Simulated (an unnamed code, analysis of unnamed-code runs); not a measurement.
# A hop of P in CdP2 (Pna2_1), charge 0, part 3 of 3

Wanted: path and barrier of a jump of P in CdP2 (Pna2_1) at charge 0. The case: P_i by the interstitialcy path, in a cell of 72 host atoms with 1 P put in.

unnamed code; plane-wave PAW DFT, PBEsol; nudged elastic band between two relaxed defect structures.

So far, barrier forward (eV): step 4 (nudged elastic band, charge 0, PBEsol) 0.718; step 6 (barrier from single points, PBEsol, denser k-mesh) 0.702.

## Step 8: Saddle search from image 2

A minimum-mode search from an image of the band needs no end points, and checks the top by another method.

This step: plane-wave PAW DFT, PBEsol; minimum-mode saddle search in a defect supercell, started from an image of the band.

Input file q0_M1.saddle/input.yaml:

```yaml
crystal:
  lattice:
    - [9.85872905, 5.38505584, 0.0]
    - [-9.85872905, 5.38505584, 0.0]
    - [0.0, 0.0, 15.46973576]
  atoms:
    - { symbol: Cd, position: [0.37163605, 0.02211591, 0.07982882] }
    - { symbol: Cd, position: [0.86540356, 0.53057223, 0.07571572] }
    - { symbol: Cd, position: [0.10731732, 0.47880114, 0.24364271] }
    - { symbol: Cd, position: [0.63099709, 0.97368133, 0.24685297] }
    - { symbol: Cd, position: [0.46775857, 0.61950493, 0.08224809] }
    - { symbol: Cd, position: [0.97172175, 0.12910141, 0.07110002] }
    - { symbol: Cd, position: [0.0279888, 0.87811899, 0.24866777] }
    - { symbol: Cd, position: [0.53462368, 0.37345688, 0.24361611] }
    - { symbol: P, position: [0.36899939, 0.85943181, 0.19707976] }
    - { symbol: P, position: [0.85525017, 0.36505022, 0.19198865] }
    - { symbol: P, position: [0.12740525, 0.63744055, 0.03047402] }
    - { symbol: P, position: [0.63068646, 0.13716949, 0.03083388] }
    - { symbol: P, position: [0.12854785, 0.13089918, 0.1909497] }
    - { symbol: P, position: [0.63732634, 0.63221582, 0.19738151] }
    - { symbol: P, position: [0.36420671, 0.36415511, 0.0312241] }
    - { symbol: P, position: [0.85563753, 0.86879402, 0.02982873] }
    - { symbol: P, position: [0.34200745, 0.2161316, 0.1329265] }
    - { symbol: P, position: [0.84071586, 0.72567142, 0.13319513] }
    - { symbol: P, position: [0.2623314, 0.36432375, 0.27150699] }
    - { symbol: P, position: [0.65989561, 0.77821273, 0.3015866] }
    - { symbol: P, position: [0.27561811, 0.65695921, 0.13153979] }
    - { symbol: P, position: [0.78063109, 0.16178753, 0.13194751] }
    - { symbol: P, position: [0.22077633, 0.84132374, 0.29885424] }
    - { symbol: P, position: [0.71881375, 0.3371643, 0.30217338] }
    - { symbol: Cd, position: [0.37421245, 0.02287555, 0.41499364] }
    - { symbol: Cd, position: [0.87005352, 0.51974692, 0.41767668] }
    - { symbol: Cd, position: [0.12381677, 0.46929358, 0.58218502] }
    - { symbol: Cd, position: [0.62006913, 0.96812931, 0.58579938] }
    - { symbol: Cd, position: [0.47830746, 0.63533526, 0.41842962] }
    - { symbol: Cd, position: [0.96131019, 0.10830783, 0.43177415] }
    - { symbol: Cd, position: [0.02261444, 0.86607424, 0.58349358] }
    - { symbol: Cd, position: [0.52575373, 0.37190341, 0.58521201] }
    - { symbol: P, position: [0.36501046, 0.85610343, 0.53174627] }
    - { symbol: P, position: [0.86499663, 0.35610552, 0.53385916] }
    - { symbol: P, position: [0.12893903, 0.63963236, 0.36576576] }
    - { symbol: P, position: [0.63183544, 0.13393954, 0.36502704] }
    - { symbol: P, position: [0.13773772, 0.12695963, 0.53676787] }
    - { symbol: P, position: [0.63564063, 0.62991804, 0.53552164] }
    - { symbol: P, position: [0.39491689, 0.38024978, 0.37667807] }
    - { symbol: P, position: [0.85995883, 0.8600809, 0.36854233] }
    - { symbol: P, position: [0.34029586, 0.21412058, 0.47136887] }
    - { symbol: P, position: [0.83667152, 0.711573, 0.46991211] }
    - { symbol: P, position: [0.15800077, 0.2776014, 0.63559852] }
    - { symbol: P, position: [0.659794, 0.77910137, 0.63668938] }
    - { symbol: P, position: [0.27526562, 0.65380135, 0.46675549] }
    - { symbol: P, position: [0.77214248, 0.15241207, 0.47176761] }
    - { symbol: P, position: [0.21805585, 0.83642502, 0.63366695] }
    - { symbol: P, position: [0.71907359, 0.33931911, 0.63604416] }
    - { symbol: Cd, position: [0.37034398, 0.02275913, 0.74763781] }
    - { symbol: Cd, position: [0.87330734, 0.52459881, 0.750102] }
    - { symbol: Cd, position: [0.12630129, 0.4734684, 0.9154303] }
    - { symbol: Cd, position: [0.62324715, 0.97034134, 0.91515415] }
    - { symbol: Cd, position: [0.47236059, 0.62493716, 0.74940795] }
    - { symbol: Cd, position: [0.9714563, 0.1240458, 0.74909436] }
    - { symbol: Cd, position: [0.0235438, 0.87341467, 0.91621318] }
    - { symbol: Cd, position: [0.52472668, 0.36895135, 0.91273888] }
    - { symbol: P, position: [0.36566879, 0.85962673, 0.86428959] }
    - { symbol: P, position: [0.868104, 0.35780305, 0.8647016] }
    - { symbol: P, position: [0.13033297, 0.63470322, 0.6985943] }
    - { symbol: P, position: [0.62927444, 0.13681047, 0.70006629] }
    - { symbol: P, position: [0.13760948, 0.13069294, 0.86439747] }
    - { symbol: P, position: [0.63558718, 0.62765839, 0.8650733] }
    - { symbol: P, position: [0.36029931, 0.3669787, 0.69988074] }
    - { symbol: P, position: [0.86209536, 0.86613175, 0.70065702] }
    - { symbol: P, position: [0.33899793, 0.21648205, 0.79940359] }
    - { symbol: P, position: [0.83933647, 0.717189, 0.80234679] }
    - { symbol: P, position: [0.16391587, 0.28233613, 0.96396518] }
    - { symbol: P, position: [0.65191635, 0.7741703, 0.96652878] }
    - { symbol: P, position: [0.27848354, 0.65697261, 0.80055954] }
    - { symbol: P, position: [0.77737917, 0.15501691, 0.80064166] }
    - { symbol: P, position: [0.21707203, 0.83927222, 0.96543095] }
    - { symbol: P, position: [0.71847024, 0.33801863, 0.96418281] }
    - { symbol: P, position: [1.03403919, 0.21462858, 0.28500508] }
basis:
  ecutwfc: 420
  xc_grid: 2
hamiltonian:
  xc: pbesol
kpoints:
  mp_grid: { grid: [1, 1, 1], shift: [0.25, 0.25, 0.25] }
magnetization:
  spin_polarized: true
  initial_magnetization: 1
  spin_locking: { lock_magnetization: hard }
scf:
  occupations: { method: fixed }
  max_iter: 150
output:
  forces: true
saddle:
  mode_guess:
    - [-0.0713, -0.0312, 0.0012]
    - [-0.059, -0.0122, -0.0461]
[... 1 atom line left out ...]
    - [0.0137, 0.0004, -0.0536]
[... 1 atom line left out ...]
    - [-0.0406, -0.0162, -0.0676]
    - [-0.0459, -0.0007, 0.058]
[... 5 atom lines left out ...]
    - [-0.1054, -0.0844, 0.0333]
[... 2 atom lines left out ...]
    - [-0.0219, -0.0211, 0.0035]
    - [-0.0737, -0.0745, 0.0582]
    - [-0.0204, 0.0088, 0.0226]
    - [-0.2092, 0.4224, 0.3722]
[... 2 atom lines left out ...]
    - [-0.0268, 0.0002, -0.0315]
[... 7 atom lines left out ...]
    - [0.1445, -0.0277, -0.184]
[... 9 atom lines left out ...]
    - [0.0037, -0.0545, 0.0771]
[... 32 atom lines left out ...]
    - [0.0531, 0.4862, -0.1876]
  f_tol: 0.05
  max_steps: 30
  order_check: false
  dr2_threshold: 1.0e-08
```

The run is started by

```bash
$ dft run input.yaml --threads 32 --pin off --max-ram 84787MiB --backend cuda --events-out ev --progress --plain --runs-dir out --max-vram 78GiB
```

The log of the run:

```text
Warning: saddle: disabling space-group detection — the unstable mode generally breaks the start geometry's symmetry, and a symmetrised force would hide it, so no spatial operation reduces the k-mesh o [...]
[...]
Crystal: 73 atoms, lattice volume = 1642.571 Å³
Basis set: ecut = 420 eV, 32099 PW (Γ), exchange–correlation on 160×160×216 points (8 copies of the dense FFT grid, shifted against one another)
Bands: 436, of which v1, the nominal top of the filled ones, is band 363 counted from 1 (362 counted from 0)
[...]
SCF iter   2: F=—  HF=-232691.443721 eV  |F-HF|=—  |Δ(HF+E_count)|=    7.83e0  Δρ=1.42e-2 (↑1.42e-2 ↓1.40e-2)  dr2=1.91e1  dr2_m=1.95e-2  M=1.000 μB ∫|m|=1.016 μB  β_m=0.56  ethr=3.10e-3  ⟨swp⟩=3.0  H [...]
[...]
SCF iter  12: F=-232685.750300 eV  HF=-232685.750300 eV  |F-HF|=1.46e-10  |Δ(HF+E_count)|=   8.15e-9  Δρ=1.65e-7 (↑1.62e-7 ↓1.65e-7)  dr2=5.04e-9  dr2_m=3.65e-12  M=1.000 μB ∫|m|=1.087 μB  ethr=1.38e- [...]
SCF 1 converged in 12 iterations: F = -232685.750300 eV  dr2 = 5.04e-9
[...]
SCF 2 converged in 6 iterations: F = -232685.750315 eV  dr2 = 6.88e-9
[...]
SCF 9 converged in 6 iterations: F = -232685.750383 eV  dr2 = 7.78e-9
[...]
SCF 47 converged in 9 iterations: F = -232685.752531 eV  dr2 = 3.88e-9
[...]
saddle step   8: F+E_penalty+E_count = -232685.75217797 eV  max|allowed force component| = 1.169e-3 eV/Å  curvature = -7.0094 eV/Å² (error put at 0.0165; -7.0209 at half of saddle.amplitude)  mode res [...]
[...]
```

Elapsed: 75 s, on 1 × NVIDIA GB200 with 32 threads of Arm Neoverse V2, shared host; peak memory 2.2 GiB; 15 min of CPU time.

Numbers from this step:

```yaml
free_energy: -232685.7522 eV
total_moment: 1 μB
integral_of_the_absolute_spin_density: 1.092 μB
spin_contamination: 0.002276
barrier_forward: 0.7157 eV
barrier_of_band: 0.7176 eV
```

This gives 0.716 eV against the band's 0.718 eV: both methods end at the same energy.

## Step 9: Outcome

```json
{
 "barrier forward": "0.72 eV (in doubt, see below)",
 "barrier backward": "0.70 eV",
 "end less start": "0.02 eV",
 "hop length": "3.05 Å",
 "band iterations, as the log counts them": "26",
 "barrier from single points, PBEsol, denser k-mesh": "0.70 eV (in doubt, see below)",
 "saddle search from image 2": "0.72 eV"
}
```

In words: The top of the band lies 0.72 eV above the start and 0.70 eV above the end. The path has 2 maxima, and only the highest was climbed. In at least one step between neighbouring images a covalent bond changes partner or an atom goes far. The images sample such a step coarsely, so the top may lie higher. Keep in mind: one k-point off the zone centre stands for the whole zone; PBEsol makes the gap too small and tends to spread out bound carriers; spin–orbit coupling, which can matter with heavy atoms, is left out.

[Logs are printed without paths, hosts, clocks, repeated set-up lines and the standing remarks that a program may print on its own settings, such as how far it seeks lower states.]

[Hosts, paths, dates, database ids (printed as entryN), source tags and the programs' standing remarks are cut or masked in the printed files.]
